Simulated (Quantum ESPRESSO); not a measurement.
# GaAs (F-43m): functionals and potentials for phonons, part 2 of 4

Aim: how far do the phonons of GaAs (F-43m) hang on the functional and the potentials?

Quantum ESPRESSO 7.5; DFT LDA, scalar-relativistic, plane waves, PseudoDojo norm-conserving pseudopotentials.

So far. Step 2 (A probe with smearing): A gap of 0.28 eV on this mesh is too small to trust, so smearing is kept; the start stands at -2.1 GPa. Step 4 (Ground state): The cell stands at -0.15 GPa, close enough for phonons.

### Step 6. Zone-centre response

At q = 0 one unit cell holds all displacements; symmetry groups them into irreducible representations that are solved one by one. The response to a field gives ε∞ and the Born charges, which polar modes need.

The input, ph.in:

```
phonons
&inputph
   prefix = 'x'
   outdir = './tmp'
   fildyn = 'g.dyn'
   tr2_ph = 1.0d-18
   epsil = .true.
/
0.000000000000 0.000000000000 0.000000000000
```

On the command line:

```bash
$ OMP_NUM_THREADS=1 mpirun -n 4 ph.x -nk 4 -in ph.in > ph.out
```

What it wrote:

```text
[banners, grids, parts of the stress and lines that vanish by symmetry left out]
[banner, memory and clock lines left out]
Program PHONON v.7.5

     ./tmp/x.save/

     IMPORTANT: XC functional enforced from input :
     Exchange-correlation= PW
                           (   1   4   0   0   0   0   0)
     Any further DFT definition will be discarded
     Please, verify this is what you really want

     G-vector sticks info

     Reading collected, re-writing distributed wavefunctions in ./tmp/

     Number and degeneracy of irreps per q-point
       N         xq(1)         xq(2)         xq(3)   N irreps
       1   0.000000000   0.000000000   0.000000000       2
        3   3

     Calculation of q =    0.0000000   0.0000000   0.0000000

     phonons

     bravais-lattice index     =            0
     lattice parameter (alat)  =       7.4843  a.u.
     unit-cell volume          =     296.4440 (a.u.)^3
     number of atoms/cell      =            2
     number of atomic types    =            2
     kinetic-energy cut-off    =      80.0000  Ry
     charge density cut-off    =     320.0000  Ry
     convergence threshold     =      1.0E-18
     beta                      =       0.7000
     number of iterations used =            4
     Exchange-correlation= PW
                           (   1   4   0   0   0   0   0)

     celldm(1)=    7.48432  celldm(2)=    0.00000  celldm(3)=    0.00000
     celldm(4)=    0.00000  celldm(5)=    0.00000  celldm(6)=    0.00000

     crystal axes: (cart. coord. in units of alat)
               a(1) = (  0.0000  0.7071  0.7071 )
               a(2) = (  0.7071  0.0000  0.7071 )
               a(3) = (  0.7071  0.7071  0.0000 )

     reciprocal axes: (cart. coord. in units 2 pi/alat)
               b(1) = ( -0.7071  0.7071  0.7071 )
               b(2) = (  0.7071 -0.7071  0.7071 )
               b(3) = (  0.7071  0.7071 -0.7071 )

     Atoms inside the unit cell:

     Cartesian axes

     site n.  atom      mass           positions (alat units)
        1  Ga     69.7230   tau(    1) = (    0.00000    0.00000    0.00000  )
        2  As     74.9216   tau(    2) = (    0.35355    0.35355    0.35355  )

     Computing dynamical matrix for
                    q = (   0.0000000   0.0000000   0.0000000 )

     25 Sym.Ops. (with q -> -q+G )

     G cutoff =  454.0413  (  28763 G-vectors)     FFT grid: ( 45, 45, 45)
     number of k points=    47
                       cart. coord. in units 2pi/alat
        k(    1) = (   0.0000000   0.0000000   0.0000000), wk =   0.0020000
        k(    2) = (   0.0707107   0.0707107  -0.0707107), wk =   0.0160000
        k(    3) = (   0.1414214   0.1414214  -0.1414214), wk =   0.0160000
        [... further k-points left out ...]

     PseudoPot. # 1 for Ga read from file:
     ./pseudo/Ga.upf
     Pseudo is Norm-conserving + core correction, Zval = 13.0
     Using radial grid of 1858 points,  6 beta functions with:
                l(1) =   0
                l(2) =   0
                l(3) =   1
                l(4) =   1
                l(5) =   2
                l(6) =   2

     PseudoPot. # 2 for As read from file:
     ./pseudo/As.upf
     Pseudo is Norm-conserving + core correction, Zval = 15.0
     Using radial grid of 1326 points,  6 beta functions with:
                l(1) =   0
                l(2) =   0
                l(3) =   1
                l(4) =   1
                l(5) =   2
                l(6) =   2

     Mode symmetry, T_d (-43m)  point group:

     Electric field:
     Dielectric constant
     Born effective charges as d Force / d E

     Atomic displacements:
     There are    2 irreducible representations

     Representation     1      3 modes -  To be done

     Representation     2      3 modes -  To be done

     Alpha used in Ewald sum =   2.8000

     Electric Fields Calculation

      iter #   1   av.it.:   8.7
      thresh= 1.000E-02 alpha_mix =  0.700 |ddv_scf|^2 =  1.152E-07

      iter #   2   av.it.:  15.8
      thresh= 3.394E-05 alpha_mix =  0.700 |ddv_scf|^2 =  4.148E-09

      iter #   3   av.it.:  16.0
      thresh= 6.440E-06 alpha_mix =  0.700 |ddv_scf|^2 =  4.158E-10

      iter #   4   av.it.:  16.0
      thresh= 2.039E-06 alpha_mix =  0.700 |ddv_scf|^2 =  1.029E-11

      iter #   5   av.it.:  15.9
      thresh= 3.208E-07 alpha_mix =  0.700 |ddv_scf|^2 =  1.005E-13

      iter #   6   av.it.:  16.6
      thresh= 3.169E-08 alpha_mix =  0.700 |ddv_scf|^2 =  1.168E-14

      iter #   7   av.it.:  16.4
      thresh= 1.081E-08 alpha_mix =  0.700 |ddv_scf|^2 =  9.458E-17

      iter #   8   av.it.:  16.6
      thresh= 9.725E-10 alpha_mix =  0.700 |ddv_scf|^2 =  1.640E-18

      iter #   9   av.it.:  16.3
      thresh= 1.281E-10 alpha_mix =  0.700 |ddv_scf|^2 =  5.128E-20

     End of electric fields calculation

          Dielectric constant in cartesian axis

          (      23.609064411       0.000000000      -0.000000000 )
          (       0.000000000      23.609064411       0.000000000 )
          (      -0.000000000      -0.000000000      23.609064411 )

          Effective charges (d Force / dE) in cartesian axis without acoustic sum rule applied (asr)

           atom    1  Ga    Mean Z*:        2.06862
      Ex  (        2.06862       -0.00000        0.00000 )
      Ey  (       -0.00000        2.06862       -0.00000 )
      Ez  (       -0.00000       -0.00000        2.06862 )
           atom    2  As    Mean Z*:       -2.19024
      Ex  (       -2.19024        0.00000       -0.00000 )
      Ey  (       -0.00000       -2.19024        0.00000 )
      Ez  (        0.00000       -0.00000       -2.19024 )

          Effective charges Sum: Mean:       -0.12162
             -0.12162       -0.00000        0.00000
             -0.00000       -0.12162       -0.00000
              0.00000       -0.00000       -0.12162

          Effective charges (d Force / dE) in cartesian axis with asr applied:
           atom    1  Ga    Mean Z*:        2.12943
      E*x (        2.12943       -0.00000        0.00000 )
      E*y (        0.00000        2.12943       -0.00000 )
      E*z (       -0.00000        0.00000        2.12943 )
           atom    2  As    Mean Z*:       -2.12943
      E*x (       -2.12943        0.00000       -0.00000 )
      E*y (       -0.00000       -2.12943        0.00000 )
      E*z (        0.00000       -0.00000       -2.12943 )

     Representation #   1 modes #   1   2   3

     Self-consistent Calculation

      iter #   1   av.it.:  10.3
      thresh= 1.000E-02 alpha_mix =  0.700 |ddv_scf|^2 =  4.355E-06

      iter #   2   av.it.:  16.5
      thresh= 2.087E-04 alpha_mix =  0.700 |ddv_scf|^2 =  1.100E-06

      iter #   3   av.it.:  16.0
      thresh= 1.049E-04 alpha_mix =  0.700 |ddv_scf|^2 =  7.290E-10

      iter #   4   av.it.:  16.2
      thresh= 2.700E-06 alpha_mix =  0.700 |ddv_scf|^2 =  8.497E-11

      iter #   5   av.it.:  16.1
      thresh= 9.218E-07 alpha_mix =  0.700 |ddv_scf|^2 =  7.079E-13

[...]
End of self-consistent calculation

     Convergence has been achieved

     Representation #   2 modes #   4   5   6

     Self-consistent Calculation

[...]
iter #   3   av.it.:  15.8
      thresh= 9.074E-05 alpha_mix =  0.700 |ddv_scf|^2 =  6.009E-10

      iter #   4   av.it.:  16.8
      thresh= 2.451E-06 alpha_mix =  0.700 |ddv_scf|^2 =  3.970E-11

      iter #   5   av.it.:  16.0
      thresh= 6.301E-07 alpha_mix =  0.700 |ddv_scf|^2 =  2.635E-12

      iter #   6   av.it.:  16.4
      thresh= 1.623E-07 alpha_mix =  0.700 |ddv_scf|^2 =  5.261E-15

      iter #   7   av.it.:  15.9
      thresh= 7.253E-09 alpha_mix =  0.700 |ddv_scf|^2 =  2.504E-16

      iter #   8   av.it.:  16.3
      thresh= 1.582E-09 alpha_mix =  0.700 |ddv_scf|^2 =  4.157E-18

      iter #   9   av.it.:  16.4
      thresh= 2.039E-10 alpha_mix =  0.700 |ddv_scf|^2 =  2.957E-20

     End of self-consistent calculation

     Convergence has been achieved

     Number of q in the star =    1
     List of q in the star:
          1   0.000000000   0.000000000   0.000000000

          Dielectric constant in cartesian axis

          (      23.609064411       0.000000000      -0.000000000 )
          (       0.000000000      23.609064411       0.000000000 )
          (      -0.000000000      -0.000000000      23.609064411 )

          Effective charges (d Force / dE) in cartesian axis without acoustic sum rule applied (asr)

           atom    1  Ga    Mean Z*:        2.06862
      Ex  (        2.06862       -0.00000        0.00000 )
      Ey  (       -0.00000        2.06862       -0.00000 )
      Ez  (       -0.00000       -0.00000        2.06862 )
           atom    2  As    Mean Z*:       -2.19024
      Ex  (       -2.19024        0.00000       -0.00000 )
      Ey  (       -0.00000       -2.19024        0.00000 )
      Ez  (        0.00000       -0.00000       -2.19024 )

          Effective charges Sum: Mean:       -0.12162
             -0.12162       -0.00000        0.00000
             -0.00000       -0.12162       -0.00000
              0.00000       -0.00000       -0.12162

          Effective charges (d Force / dE) in cartesian axis with asr applied:
           atom    1  Ga    Mean Z*:        2.12943
      E*x (        2.12943       -0.00000        0.00000 )
      E*y (        0.00000        2.12943       -0.00000 )
      E*z (       -0.00000        0.00000        2.12943 )
           atom    2  As    Mean Z*:       -2.12943
      E*x (       -2.12943        0.00000       -0.00000 )
      E*y (       -0.00000       -2.12943        0.00000 )
      E*z (        0.00000       -0.00000       -2.12943 )

     Diagonalizing the dynamical matrix

     q = (    0.000000000   0.000000000   0.000000000 )

 **************************************************************************
     freq (    1) =      -0.052325 [THz] =      -1.745389 [cm-1]
     freq (    2) =      -0.052325 [THz] =      -1.745389 [cm-1]
     freq (    3) =      -0.052325 [THz] =      -1.745389 [cm-1]
     freq (    4) =       8.069048 [THz] =     269.154483 [cm-1]
     freq (    5) =       8.069048 [THz] =     269.154483 [cm-1]
     freq (    6) =       8.069048 [THz] =     269.154483 [cm-1]
 **************************************************************************

     Mode symmetry, T_d (-43m)  point group:

     freq (   1-   3) =         -1.7  [cm-1]   --> T_2  G_15 P_4   I+R
     freq (   4-   6) =        269.2  [cm-1]   --> T_2  G_15 P_4   I+R
```

Elapsed: 8.7 min, on 4 MPI ranks of Intel Xeon at 2.70GHz, shared host.

Read from the output:

| Property | Result |
| --- | --- |
| miss of the charge sum rule | 0.1216 e |
| largest acoustic frequency at the zone centre before the sum rule | -1.75 cm⁻¹ |
| highest optical zone-centre mode (no LO-TO term) | 269.1 cm⁻¹ |
| lowest optical zone-centre mode | 269.1 cm⁻¹ |
| mean high-frequency dielectric constant | 23.61 |
| largest Born charge in size (third of the trace) | 2.190 e |

Born charge (rows field, columns displacement), before the sum rule (e), principal values of the symmetric part by kind of site:

| atom | atoms with these values | low | middle | high | mean |
| --- | --- | --- | --- | --- | --- |
| Ga1 | 1 | 2.07 | 2.07 | 2.07 | 2.07 |
| As2 | 1 | -2.19 | -2.19 | -2.19 | -2.19 |

In full for Ga1:

```
2.07 0.00 0.00
0.00 2.07 0.00
0.00 0.00 2.07
```

High-frequency dielectric tensor:

```
23.61  0.00  0.00
 0.00 23.61  0.00
 0.00  0.00 23.61
```

The acoustic modes at Γ come out as far as 1.8 cm⁻¹ from zero, where they should vanish, a small numerical error; the Born charges miss their sum rule by 0.12 e, too much: mesh or cutoff is short for the field response.

### Step 7. Zone-centre analysis

A rigid shift of the crystal must cost nothing, but grids and finite bases break this; the acoustic sum rule is imposed before the matrix is diagonalised again. With Born charges the intensities follow, and the static dielectric tensor.

The input, dynmat.in:

```
&input
   fildyn = 'g.dyn'
   asr = 'simple'
   fileig = 'dynmat.eig'
   lperm = .true.
/
```

On the command line:

```bash
$ dynmat.x -in dynmat.in > dynmat.out
```

What it wrote:

```text
[banner, memory and clock lines left out]
Program DYNMAT v.7.5

     Reading Dynamical Matrix from file g.dyn
     ...Force constants read
     ...epsilon and Z* read
     A direction for q was not specified:TO-LO splitting will be absent

     Polarizability (A^3 units)
     multiply by 0.117146 for Clausius-Mossotti correction
        79.034871    0.000000   -0.000000
         0.000000   79.034871   -0.000000
        -0.000000    0.000000   79.034871

     IR activities are in (D/A)^2/amu units

# mode   [cm-1]    [THz]      IR
    1     -0.00   -0.0000    0.0000
    2     -0.00   -0.0000    0.0000
    3     -0.00   -0.0000    0.0000
    4    269.16    8.0692    2.8968
    5    269.16    8.0692    2.8968
    6    269.16    8.0692    2.8968

Electronic dielectric permittivity tensor (relative, adimensional)
        23.609064    0.000000   -0.000000
         0.000000   23.609064   -0.000000
        -0.000000    0.000000   23.609064

 ... with zone-center polar mode contributions
        25.550406   -0.000000   -0.000000
        -0.000000   25.550406   -0.000000
        -0.000000   -0.000000   25.550406
```

The job ended after 0.71 s (1 thread).

Read from the output:

- highest optical zone-centre mode (no LO-TO term): 269.2 cm⁻¹
- lowest optical zone-centre mode: 269.2 cm⁻¹
- mean static dielectric constant: 25.55

Unit eigenvectors of the mass-weighted matrix after the sum rule; no LO-TO term. The modes at Γ (shares of kinetic energy by element, %):

| mode | frequency (cm⁻¹) | symmetry | Ga % | As % |
| --- | --- | --- | --- | --- |
| 1 | 0.0 | acoustic | 48 | 52 |
| 2 | 0.0 | acoustic | 48 | 52 |
| 3 | 0.0 | acoustic | 48 | 52 |
| 4 | 269.2 | T2 | 52 | 48 |
| 5 | 269.2 | T2 | 52 | 48 |
| 6 | 269.2 | T2 | 52 | 48 |

Displacements in mode 4 (269.2 cm⁻¹), the largest set to 1:
```
Ga1  0.00  1.00  0.00
As2  0.00 -0.93  0.00
```

Degenerate modes summed, no LO-TO term. Infrared lines, with heights relative to the strongest:

| position (cm⁻¹) | lines merged | label | IR intensity, relative |
| --- | --- | --- | --- |
| 269 | 3 | T2 | 100 |

Static dielectric tensor (ions relaxed, fixed cell):

```
25.55  0.00  0.00
 0.00 25.55  0.00
 0.00  0.00 25.55
```

The rule moves no optical mode by more than 0.1 cm⁻¹.

### Step 8. The LO-TO splitting (1 0 0)

A longitudinal polar mode sets up a macroscopic field that stiffens it; the term hangs on the direction from which q goes to zero.

The input, dynmat.in:

```
&input
   fildyn = 'g.dyn'
   asr = 'simple'
   fileig = 'dynmat.eig'
   q(1) = 1.0
   q(2) = 0.0
   q(3) = 0.0
/
```

On the command line:

```bash
$ dynmat.x -in dynmat.in > dynmat.out
```

What it wrote:

```text
[banner, memory and clock lines left out]
Program DYNMAT v.7.5

     Reading Dynamical Matrix from file g.dyn
     ...Force constants read
     ...epsilon and Z* read

     Polarizability (A^3 units)
     multiply by 0.117146 for Clausius-Mossotti correction
        79.034871    0.000000   -0.000000
         0.000000   79.034871   -0.000000
        -0.000000    0.000000   79.034871

     IR activities are in (D/A)^2/amu units

# mode   [cm-1]    [THz]      IR
    1     -0.00   -0.0000    0.0000
    2      0.00    0.0000    0.0000
    3      0.00    0.0000    0.0000
    4    269.16    8.0692    2.8968
    5    269.16    8.0692    2.8968
    6    280.01    8.3944    2.8968
```

The job ended after 0.73 s (1 thread).

Read from the output:

| Quantity | Value |
| --- | --- |
| highest mode moved by the LO-TO term | 280.0 cm⁻¹ |

Zone-centre frequencies as printed; negative means imaginary. Modes:

| mode | frequency (cm⁻¹) |
| --- | --- |
| 1 | 0 |
| 2 | 0 |
| 3 | 0 |
| 4 | 269.2 |
| 5 | 269.2 |
| 6 | 280 |

The field moves one mode, from 269 to 280 cm⁻¹; the others stay.

### Step 9. Relaxation, PBE, PseudoDojo NC

Each level has its own equilibrium cell, and frequencies belong to that cell.

The potential files change with the level, under the same file names as before.

This step: DFT PBE, scalar-relativistic, plane waves, PseudoDojo norm-conserving pseudopotentials (Quantum ESPRESSO 7.5).

The input, relax.in:

```
&control
   calculation = 'vc-relax'
   prefix = 'x'
   outdir = './tmp'
   pseudo_dir = './pseudo'
   tprnfor = .true.
   tstress = .true.
   forc_conv_thr = 2.0d-05
   etot_conv_thr = 1.0d-07
   nstep = 40
/
&system
   ibrav = 0
   nat = 2
   ntyp = 2
   ecutwfc = 101
   occupations = 'fixed'
   nbnd = 16
/
&electrons
   conv_thr = 1.0d-11
   mixing_beta = 0.7
   electron_maxstep = 100
/
&ions
/
&cell
   press_conv_thr = 0.2
/
ATOMIC_SPECIES
 Ga     69.7230  Ga.upf
 As     74.9216  As.upf
CELL_PARAMETERS angstrom
     0.000000000    2.800519974    2.800519974
     2.800519974    0.000000000    2.800519974
     2.800519974    2.800519974    0.000000000
ATOMIC_POSITIONS crystal
 Ga     0.000000000   0.000000000   0.000000000
 As     0.250000000   0.250000000   0.250000000
K_POINTS automatic
 8 8 8 0 0 0
```

On the command line:

```bash
$ OMP_NUM_THREADS=1 mpirun -n 4 pw.x -nk 4 -in relax.in > relax.out
```

What it wrote:

```text
[banners, grids, parts of the stress and lines that vanish by symmetry left out]
[banner, memory and clock lines left out]
Program PWSCF v.7.5

[...]
kinetic-energy cutoff     =     101.0000  Ry
     charge density cutoff     =     404.0000  Ry
     scf convergence threshold =      1.0E-11
[...]
energy convergence thresh.=      1.0E-07
     force convergence thresh. =      2.0E-05
     press convergence thresh. =      2.0E-01
     Exchange-correlation= PBE
                           (   1   4   3   4   0   0   0)
[...]
24 Sym. Ops. (no inversion) found
[...]
number of k points=    29
[...]
End of self-consistent calculation
[...]
highest occupied, lowest unoccupied level (ev):     9.2060    9.9350
!    total energy              =    -365.12643881 Ry
[...]
convergence has been achieved in   9 iterations
[...]
kinetic-energy cutoff     =     101.0000  Ry
     charge density cutoff     =     404.0000  Ry
     scf convergence threshold =      1.0E-13
[...]
press convergence thresh. =      2.0E-01
     Exchange-correlation= PBE
                           (   1   4   3   4   0   0   0)
[...]
24 Sym. Ops. (no inversion) found
[...]
number of k points=    29
[...]
End of self-consistent calculation
[...]
highest occupied, lowest unoccupied level (ev):     8.1199    8.2730
!    total energy              =    -365.13071042 Ry
[...]
convergence has been achieved in  11 iterations
[...]
atom    1 type  1   force =     0.00000000   -0.00000000   -0.00000000
     atom    2 type  2   force =    -0.00000000    0.00000000    0.00000000
     Total force =     0.000000     Total SCF correction =     0.000000
[...]
total   stress  (Ry/bohr**3)                   (kbar)     P=        0.04
[...]
XML data file, charge density, pseudopotentials, collected wavefunctions
```

Wall time 61 s (4 MPI ranks); 4 min of CPU time.

Relaxation path:

| step | energy less that of the first step (eV) | largest force (eV/Å) | pressure (GPa) | volume (Å³) |
| --- | --- | --- | --- | --- |
| 1 | 0.0000 | 0.0000 | 5.67 | 43.93 |
| 2 | -0.0358 | 0.0000 | 3.33 | 45.21 |
| 3 | -0.0553 | 0.0000 | 1.09 | 46.65 |
| 4 | -0.0580 | 0.0000 | 0.09 | 47.39 |
| 5 | -0.0580 | 0.0000 | 0.00 | 47.45 |
| 6 | -0.0580 | 0.0000 | 0.00 | 47.45 |
| 7 | -0.0581 | 0.0000 | 0.00 | 47.45 |

| conventional cell, symmetrised | before | after | change |
| --- | --- | --- | --- |
| a (Å) | 5.601 | 5.747 | +2.6 % |
| b (Å) | 5.601 | 5.747 | +2.6 % |
| c (Å) | 5.601 | 5.747 | +2.6 % |
| volume (Å³/atom) | 21.96 | 23.73 | +8.0 % |

Final coordinates:

```cif
data_structure
_symmetry_space_group_name_H-M 'P 1'
_symmetry_Int_Tables_number 1
_cell_length_a 4.0637
_cell_length_b 4.0637
_cell_length_c 4.0637
_cell_angle_alpha 60.000
_cell_angle_beta 60.000
_cell_angle_gamma 60.000
_cell_volume 47.45
loop_
_atom_site_label
_atom_site_type_symbol
_atom_site_fract_x
_atom_site_fract_y
_atom_site_fract_z
_atom_site_occupancy
Ga1 Ga 0.00000 0.00000 0.00000 1
As2 As 0.25000 0.25000 0.25000 1
```

Numbers from this step:

* volume per atom: 23.73 Å³
* pressure: 0.004 GPa
* gap on the k-mesh: 0.1531 eV

The volume changes by +8.0 % from the cell with which this run began.

(Continued in part 3 of 4.)

[Host names and launcher messages were left out of these logs when they were recorded.]

[Logs are printed without paths, hosts, clocks, repeated set-up lines and the standing remarks that a program may print on its own settings, such as how far it seeks lower states.]

[Hosts, paths, dates, database ids (printed as entryN), source tags and the programs' standing remarks are cut or masked in the printed files.]
